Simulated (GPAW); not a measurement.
# The (100) face of rock-salt HfN (16-atom slab): surface electronic structure, part 2 of 3

How far below the vacuum do the levels of the (100) face of rock-salt HfN (16-atom slab) lie, and where along the normal do they sit? Spin–orbit coupling is left out of the bands unless a step names it.

GPAW 26.7.0; DFT, PBEsol, PAW datasets of GPAW, plane waves, scalar-relativistic.

So far, work function, upper face (eV): step 2 (relaxing the atoms) 2.39.

## (3) Bands by layer

This is the main run. States are solved along the surface zone's path and weighed by where they lie along the normal, since photoemission sees the top layers.

run.py reads:

```python
import json
import numpy as np
from ase import Atoms
from ase.parallel import paropen
from gpaw import GPAW, PW, FermiDirac, Mixer, MixerDif, setup_paths

setup_paths.insert(0, '.')
atoms = Atoms(['Hf', 'N', 'Hf', 'N', 'Hf', 'N', 'Hf', 'N', 'Hf', 'N', 'Hf', 'N', 'Hf', 'N', 'Hf', 'N'],
              cell=[[3.190466, 0.0, 0.0], [-3.190466, 3.190466, 0.0], [0.0, 0.0, 28.792]],
              scaled_positions=[[1.0, 1.0, 0.77044], [1.0, 0.5, 0.777141], [1.0, 0.5, 0.695636], [1.0, 1.0, 0.696101], [1.0, 1.0, 0.618042], [1.0, 0.5, 0.617182], [1.0, 0.5, 0.539178], [1.0, 1.0, 0.539178], [1.0, 1.0, 0.460822], [1.0, 0.5, 0.460822], [1.0, 0.5, 0.381958], [1.0, 1.0, 0.382818], [1.0, 1.0, 0.304363], [1.0, 0.5, 0.303899], [1.0, 0.5, 0.22956], [1.0, 1.0, 0.22286]],
              pbc=(True, True, True))
params = dict(mode=PW(500),
              xc='PBEsol',
              kpts={'size': (12, 12, 1), 'gamma': True},
              occupations=FermiDirac(0.02),
              nbands=-13,
              maxiter=200,
              txt='gs.txt',
              mixer=Mixer(0.05, 8, 80))
atoms.calc = calc = GPAW(**params)
atoms.get_potential_energy()
ef = calc.get_fermi_level()
nk, ns = len(calc.get_ibz_k_points()), calc.get_number_of_spins()
out = dict(free=atoms.get_potential_energy(force_consistent=True), ef=ef, nel=calc.get_number_of_electrons(), cell=atoms.cell[:], frac=atoms.get_scaled_positions(wrap=False),
           eig=[[calc.get_eigenvalues(k, s) for k in range(nk)] for s in range(ns)], forces=atoms.get_forces(apply_constraint=False))
out['v'] = calc.get_electrostatic_potential().mean(axis=(0, 1))
out['site_potential'] = calc.get_atomic_electrostatic_potentials()
dos = calc.dos(shift_fermi_level=False)
e = ef + np.arange(-30, 12, 0.05)
out['e'], out['dos'] = e - ef, dos.raw_dos(e, width=0.12)
kpts = [[0.5, 0.0, 0.0], [0.45, 0.0, 0.0], [0.4, 0.0, 0.0], [0.35, 0.0, 0.0], ..., [0.035714, 0.035714, 0.0]]  # list cut here
bands = calc.fixed_density(kpts=kpts, symmetry='off', txt='bands.txt', convergence={'bands': -3})
out['band_e'] = [[bands.get_eigenvalues(k, s) for k in range(len(kpts))] for s in range(ns)]
bands.write('bands.gpw', mode='all')
with paropen('out.json', 'w') as f:
    json.dump(out, f, default=lambda a: a.tolist())
```

On the command line:

```console
> gpaw-setup -f PBEsol Hf > setup.log
> gpaw-setup -f PBEsol N > setup.log
> OMP_NUM_THREADS=1 mpirun -n 4 gpaw python run.py > run.log
```

Numbers of over 12 decimals in the logs are rounded to 6 here.

What it wrote:

```text
__  _  _
 | _ |_)|_||  |
 |__||  | ||/\| - 26.7.0

units:  Angstrom and eV
cores:  4
OpenMP: True

Versions:

Paths:

Git-hashes:

OMP_NUM_THREADS: 1

Environment variables:
  GPAW_CPUPY:          False
  GPAW_DEBUG:          False
  GPAW_MPI_BACKEND:    cgpaw
  GPAW_MPI_OPTIONS:    None
  GPAW_NO_C_EXTENSION: False
  GPAW_NO_GPU_MPI:     False
  GPAW_TRACE:          False
  GPAW_USE_GPUS:       False

Input parameters:
  mode=PW(ecut=500.0),
  kpts=MonkhorstPack(size=(12, 12, 1), gamma=True),
  maxiter=200,
  mixer=Pulay(name='pulay', nmaxold=8, beta=0.05, weight=80, sigma=0.015, g_ss=None),
  nbands=-13,
  occupations=Occupations(name='fermi-dirac', width=0.02, fixmagmom=False),
  xc=XC(name='PBEsol')

Diagonalizing LCAO Hamiltonian
Converting LCAO to pw mode

        Hf N

        N  Hf

        Hf
           N

        N
           Hf

        Hf
           N

        N
           Hf

        Hf N

        N  Hf

Atoms  # Å, Bohr magnetons
|    | symbol |        x |        y |         z |    initial magnetic moments |
|----|--------|----------|----------|-----------|-----------------------------|
|  0 |     Hf | 0.000000 | 3.190466 | 22.182508 | ( 0.0000,  0.0000,  0.0000) |
|  1 |      N | 1.595233 | 1.595233 | 22.375444 | ( 0.0000,  0.0000,  0.0000) |
|  2 |     Hf | 1.595233 | 1.595233 | 20.028752 | ( 0.0000,  0.0000,  0.0000) |
|  3 |      N | 0.000000 | 3.190466 | 20.042140 | ( 0.0000,  0.0000,  0.0000) |
|  4 |     Hf | 0.000000 | 3.190466 | 17.794665 | ( 0.0000,  0.0000,  0.0000) |
|  5 |      N | 1.595233 | 1.595233 | 17.769904 | ( 0.0000,  0.0000,  0.0000) |
|  6 |     Hf | 1.595233 | 1.595233 | 15.524013 | ( 0.0000,  0.0000,  0.0000) |
|  7 |      N | 0.000000 | 3.190466 | 15.524013 | ( 0.0000,  0.0000,  0.0000) |
|  8 |     Hf | 0.000000 | 3.190466 | 13.267987 | ( 0.0000,  0.0000,  0.0000) |
|  9 |      N | 1.595233 | 1.595233 | 13.267987 | ( 0.0000,  0.0000,  0.0000) |
| 10 |     Hf | 1.595233 | 1.595233 | 10.997335 | ( 0.0000,  0.0000,  0.0000) |
| 11 |      N | 0.000000 | 3.190466 | 11.022096 | ( 0.0000,  0.0000,  0.0000) |
| 12 |     Hf | 0.000000 | 3.190466 |  8.763219 | ( 0.0000,  0.0000,  0.0000) |
| 13 |      N | 1.595233 | 1.595233 |  8.749860 | ( 0.0000,  0.0000,  0.0000) |
| 14 |     Hf | 1.595233 | 1.595233 |  6.609492 | ( 0.0000,  0.0000,  0.0000) |
| 15 |      N | 0.000000 | 3.190466 |  6.416585 | ( 0.0000,  0.0000,  0.0000) |

Unit cell  # Å
| periodic |         x |        y |         z |   lengths |     angles |
|----------|-----------|----------|-----------|-----------|------------|
|      yes |  3.190466 | 0.000000 |  0.000000 |  3.190466 |  90.000000 |
|      yes | -3.190466 | 3.190466 |  0.000000 |  4.512000 |  90.000000 |
|      yes |  0.000000 | 0.000000 | 28.792000 | 28.792000 | 135.000000 |

Number of symmetries: 4
Symmetry operations  # r_c * U_cc + t_c -> r_c
|   | kind |            matrix            |
|---|------|------------------------------|
| 0 |  σ   |  1, 1, 0,  0,-1, 0,  0, 0, 1 |
| 1 |  E   |  1, 0, 0,  0, 1, 0,  0, 0, 1 |
| 2 |  C2  | -1, 0, 0,  0,-1, 0,  0, 0, 1 |
| 3 |  σ   | -1,-1, 0,  0, 1, 0,  0, 0, 1 |

BZ-sampling:
  Number of BZ points: 144
  Number of IBZ points: 43

  Monkhorst-Pack size: [12, 12, 1]
  Monkhorst-Pack shift: [0.041667, 0.041667, 0.0]

K-points  # in reciprocal-cell coordinates
|     |                                coordinates |     weight |
|-----|--------------------------------------------|------------|
|   0 | ( -0.00000000,  -0.00000000,   0.00000000) | 0.00694444 |
|   1 | (  0.08333333,  -0.16666667,   0.00000000) | 0.01388889 |
|   2 | (  0.08333333,  -0.08333333,   0.00000000) | 0.02777778 |
|   3 | (  0.08333333,  -0.00000000,   0.00000000) | 0.01388889 |
|   4 | (  0.16666667,  -0.33333333,   0.00000000) | 0.01388889 |
|   5 | (  0.16666667,  -0.25000000,   0.00000000) | 0.02777778 |
|   6 | (  0.16666667,  -0.16666667,   0.00000000) | 0.02777778 |
|   7 | (  0.16666667,  -0.08333333,   0.00000000) | 0.02777778 |
|   8 | (  0.16666667,  -0.00000000,   0.00000000) | 0.01388889 |
|   9 | (  0.25000000,  -0.41666667,   0.00000000) | 0.02777778 |
| ... |                                            |            |
|  42 | (  0.50000000,   0.50000000,   0.00000000) | 0.01388889 |

Plane wave coefficients: 7520
Cutoff: 500.0 eV

Spin-components: 1 (collinear spins)
Bands:           81
Projectors:      88
Spin-degeneracy: 2
Datatype:        complex128

  Storage: CPU
  Wave functions: 410_882_544 bytes (102_720_636 per core)
  Projectors: 182_614_464 bytes (45_653_616 per core)

Parallelization:
  kpt:    4
  domain: 1
  band:   1

Density:
  Valence electrons: 136.0
  Components: 1
  Grid points: [ 24  24 150]
  Charge: 0.0  # |e|

Potential:
  Grid points: [ 24  24 150]

species:
  Hf:
    name:    Hafnium
    Z:       72.0
    valence: 12
    core:    60
    charge:  0.0  # [|e|]
    compensation charges:
      type: gauss
      rc: 0.41  # [Å]
      lmax: 2
    cutoffs:
      filter: 2.36  # [Å]
      core: 4.02  # [Å]
    projectors
    | kind |    occ | energy [eV] | rcut [Å] |
    |------|--------|-------------|----------|
    |   5s |  2.000 |     -66.855 |    1.397 |
    |   6s |  2.000 |      -5.120 |    1.397 |
    |   5p |  6.000 |     -35.615 |    1.307 |
    |   6p |  0.000 |      -1.375 |    1.307 |
    |   5d |  2.000 |      -2.724 |    1.334 |
    |    d |        |      24.487 |    1.334 |

    Using partial waves for Hf as LCAO basis

  N:
    name:    Nitrogen
    Z:       7.0
    valence: 5
    core:    2
    charge:  0.0  # [|e|]
    compensation charges:
      type: gauss
      rc: 0.18  # [Å]
      lmax: 2
    cutoffs:
      filter: 1.11  # [Å]
      core: 0.96  # [Å]
    projectors
    | kind |    occ | energy [eV] | rcut [Å] |
    |------|--------|-------------|----------|
    |   2s |  2.000 |     -18.455 |    0.603 |
    |   2p |  3.000 |      -7.035 |    0.529 |
    |    s |        |       8.756 |    0.603 |
    |    p |        |      20.177 |    0.529 |
    |    d |        |       0.000 |    0.577 |

    Using partial waves for N as LCAO basis

Reference energy: -3289906.763257  # eV

eigensolver:
  PPCG
  Converge bands: occupied
  niter=2

density mixing:
  Pulay-Mixer
  Linear mixing parameters: 0.05
  Old densities: 8
  Fourier metric: weight=80, sigma=0.015

occupation numbers:
  Fermi-Dirac:
    width: 0.0200  # eV

poisson solver:
  ecut: 4000.0  # eV

xc functional:
  name: PBEsol with 2 nearest neighbor stencil

Initialization done in: 15.261 s

convergence criteria:
- Maximum [total energy] change in last 3 cyles: 0.0005 eV / valence electron
- Maximum integral of absolute [dens]ity change: 0.0001 electrons / valence electron
- Maximum integral of absolute [eigenst]ate change: 4e-08 eV^2 / valence electron
maximum number of iterations: 200

SCF iterations
|iter     |     time |      energy | eigst |  dens |
|---------|----------|-------------|-------|-------|
|iter:   1|       0s | -170.545526 | +0.35 |       |
|iter:   2|      21s | -166.516455 | -0.87 | -0.91 |
|iter:   3|      43s | -160.362426 | -0.37 | -0.97 |
|iter:   4|      64s | -157.387211 | -0.26 | -1.17 |
|iter:   5|      85s | -157.326782 | -1.83 | -1.46 |
|iter:   6|     105s | -157.260988 | -2.14 | -1.50 |
|iter:   7|     126s | -157.206719 | -2.27 | -1.57 |
|iter:   8|     147s | -157.195015c| -2.94 | -1.76 |
|iter:   9|     169s | -157.229102c| -2.44 | -1.85 |
|iter:  10|     190s | -157.214987c| -2.60 | -2.19 |
|iter:  11|     211s | -157.205084c| -3.22 | -2.43 |
|iter:  12|     232s | -157.203184c| -3.77 | -2.60 |
|iter:  13|     253s | -157.204387c| -3.99 | -2.66 |
|iter:  14|     274s | -157.204404c| -4.70 | -2.91 |
|iter:  15|     295s | -157.204556c| -4.66 | -3.05 |
|iter:  16|     316s | -157.204509c| -4.93 | -3.35 |
|iter:  17|     337s | -157.204474c| -6.07 | -3.51 |
|iter:  18|     358s | -157.204469c| -5.86 | -3.45 |
|iter:  19|     380s | -157.204513c| -5.64 | -3.53 |
|iter:  20|     401s | -157.204527c| -6.45 | -3.86 |
|iter:  21|     422s | -157.204529c| -7.16 | -4.00 |
|iter:  22|     443s | -157.204532c| -6.88 | -4.06c|
|iter:  23|     464s | -157.204533c| -7.46c| -4.21c|

Converged in 23 steps
SCF loop duration: 484.377 s (21.060 s/step)
Energy contributions relative to reference atoms: (reference = -3289906.763257)

Energy contributions:
  Kinetic:         117.404549
  Coulomb:        -118.313574
  Zero:             -3.354228
  External:          0.000000
  Xc:             -152.939499
  Entropy:          -0.003564
  Spinorbit:         0.000000
  ----------------------------
  Free energy:    -157.206315
  Extrapolated:   -157.204533

dipole moment: (-78.015593, -78.015697, -0.000951)  # |e|*Ang

Fermi level: 7.765
Eigenvalues  # (at kpt = [-0.000, -0.000, 0.000])
| band index |      eig [eV] | occ [0-2] |
|------------|---------------|-----------|
|          0 |       -54.842 |     2.000 |
|        ... |               |           |
|         66 |         5.164 |     2.000 |
|         67 |         5.164 |     2.000 |
|         68 |         5.733 |     2.000 |
|         69 |         6.427 |     2.000 |
|         70 |         7.007 |     2.000 |
|         71 |         7.295 |     2.000 |
|         72 |         7.556 |     2.000 |
|         73 |         7.556 |     2.000 |
|         74 |         8.161 |     0.000 |
|         75 |         8.161 |     0.000 |
|         76 |         8.164 |     0.000 |
|         77 |         8.354 |     0.000 |
|         78 |         9.225 |     0.000 |
|         79 |         9.225 |     0.000 |
|         80 |         9.651 |     0.000 |

No gap
No difference between direct/indirect transitions

Forces  # eV/Ang
|        x |        y |        z |
|----------|----------|----------|
|  0.00000 | -0.00000 | -0.06831 |  # Hf   0
|  0.00000 |  0.00000 |  0.00376 |  # N    1
|  0.00000 |  0.00000 | -0.03918 |  # Hf   2
|  0.00000 |  0.00000 |  0.04381 |  # N    3
|  0.00000 |  0.00000 |  0.08661 |  # Hf   4
| -0.00000 |  0.00000 | -0.08080 |  # N    5
|  0.00000 |  0.00000 | -0.30567 |  # Hf   6
|  0.00000 |  0.00000 |  0.32401 |  # N    7
|  0.00000 |  0.00000 |  0.30568 |  # Hf   8
|  0.00000 |  0.00000 | -0.32401 |  # N    9
| -0.00000 |  0.00000 | -0.08666 |  # Hf  10
|  0.00000 |  0.00000 |  0.08059 |  # N   11
| -0.00000 |  0.00000 |  0.03965 |  # Hf  12
|  0.00000 |  0.00000 | -0.04378 |  # N   13
|  0.00000 |  0.00000 |  0.06827 |  # Hf  14
|  0.00000 |  0.00000 | -0.00395 |  # N   15

Force computation time: 2.649  # s

timing:  # [seconds]
  Total:  1114.276  # ━━━━━━━━━━━━━━━━━━━━━━━━━━━━━━━━━━━━━━━━━━━━━━━━━━━━━━━
  Init:     14.762  # ╸
  SCF:     484.377  # ━━━━━━━━━━━━━━━━━━━━━━━━
  Forces:    2.649  #

Max RSS: 671.457  # MiB
```

The job ended after 19 min (4 MPI ranks of Arm Neoverse V1, shared host; 74 min of CPU time).

This step gave:

```
free energy               : -157.2063 eV
Fermi energy              : 7.765 eV
work function, upper face : 2.374 eV
work function, lower face : 2.374 eV
DOS at the Fermi level    : 3.36 states/eV/cell
```

A(k,E), total over k along the path and E. Zero: Fermi level.

Ten even steps from '_' (0.0 eV⁻¹) to '@' (15.5 eV⁻¹), each cell a mean:
```
____________________________________________________________
____________________________________________________________
____________________________________________________________
......______________________________....____________________
--::::..________________::--==--::::::::..________________--
____..--::____________--++++--::--::::::::::__________..==++
::::....--..__________::--..::......____::--..________..--::
______..==::..____..----..::::....____....--::..____::==::..
........__----------::--..__..........____::----------::::__
______....::::--::----__________..__..::..__..::------::____
__....____..::......::________..__::::______--::::::....____
....______..........________________..::..............______
__......____........______________....________::......______
::..__________::--..____________________________----________
--....______..++==::__________________________::====________
::----::::--==**@@==..__________..::..______::==%%##--______
++++--==::--++**--##++::______::----::----====**==++##--..__
======----++**....--**--==----------++++----**++....++++----
%%########++::....::++%%++++++##%%##**##@@%%==::....--**##++
::::::..::::::........::**##**::::..::::::::::..........==##
__..::::::::....::..::::______::::----::..::::::....::::..__
____..::--..________..::::::::::::::::--::--..________::::::
```
Columns: k along the path (Å⁻¹) from 0 to 5.56 (not evenly spaced); rows upwards: E (eV) from -7.7 to 5.7.

A(k,E), top over k along the path and E. Zero: Fermi level.

Ten even steps from '_' (0.00 eV⁻¹) to '@' (3.02 eV⁻¹), each cell a mean:
```
____________________________________________________________
____________________________________________________________
____________________________________________________________
::::..______________________________::::____________________
++++--::________________--##**==----==--::______________..**
____..++::..__________==****++==**++----++--__________..****
::::..::++::________..====..::::....____--==::________::==::
____..::**==::____::##--::==::::..__....::++++::____==**::--
::::......==++**##**--++::__::::::::..__..::==##****++--==..
______....::--------==________....__..--::....----------____
__..::..__::::::::::--________....::::..__..==::----..::____
::....__..........::____________..__..::::....::....::______
__......____......::____________......________::......______
--::__..______--##..__________________________..**++________
**::..______::%%++++__________________________==**##..______
++++++====++**++@@++::__________..==--______==++%%**++______
####++##++++**@@++@@@@==..__..**##++++####%%**@@**%%@@##::__
====++--==####::..==****%%%%%%++--==##++--==@@++..::++**##%%
%%####%%##==::::..--++%%++++++**%%##**##@@%%==--....==##**++
::--::::----::::::::::::++****----::====----::::::::::::==**
____--------........----..____==--==--::::::--........--::__
______----..________..----====::--....----==..________::----
```
Columns: k along the path (Å⁻¹) from 0 to 5.56 (not evenly spaced); rows upwards: E (eV) from -7.7 to 5.7.

A(k,E), middle over k along the path and E. Zero: Fermi level.

Ten even steps from '0' (0.0 eV⁻¹) to '9' (7.5 eV⁻¹), each cell a mean:
```
000000000000000000000000000000
000000000000000000000000000000
000000000000000000000000000000
001000000000000000110000000000
110000000000113222001000000001
000210000001452110111200000024
111021000001311100001210000022
000131100013001110011110001220
111002111122000101000211112210
000111122220000010011011222100
011001111120000102100021111100
100001100100000000011111001000
000000111100000000000001111000
110000011000000000000000110000
100000033100000000000001330000
111111279400000001000003981000
432211442520000011100125335100
343224610361000123452245005410
876775211147546887668751112675
221111100112786211111111001148
012221222211000122221212222110
001221000012100222221220000210
```
Columns: k along the path (Å⁻¹) from 0 to 5.56 (not evenly spaced); rows upwards: E (eV) from -7.7 to 5.7.

[end of part 2 of 3]

[Logs are printed without paths, hosts, clocks, repeated set-up lines and the standing remarks that a program may print on its own settings, such as how far it seeks lower states.]

[Hosts, paths, dates, database ids (printed as entryN), source tags and the programs' standing remarks are cut or masked in the printed files.]

[Maps of the electrostatic potential energy from the unnamed code leave out the sawtooth potential of an applied field or a dipole correction, so their vacuum need not be flat; work functions include it.]
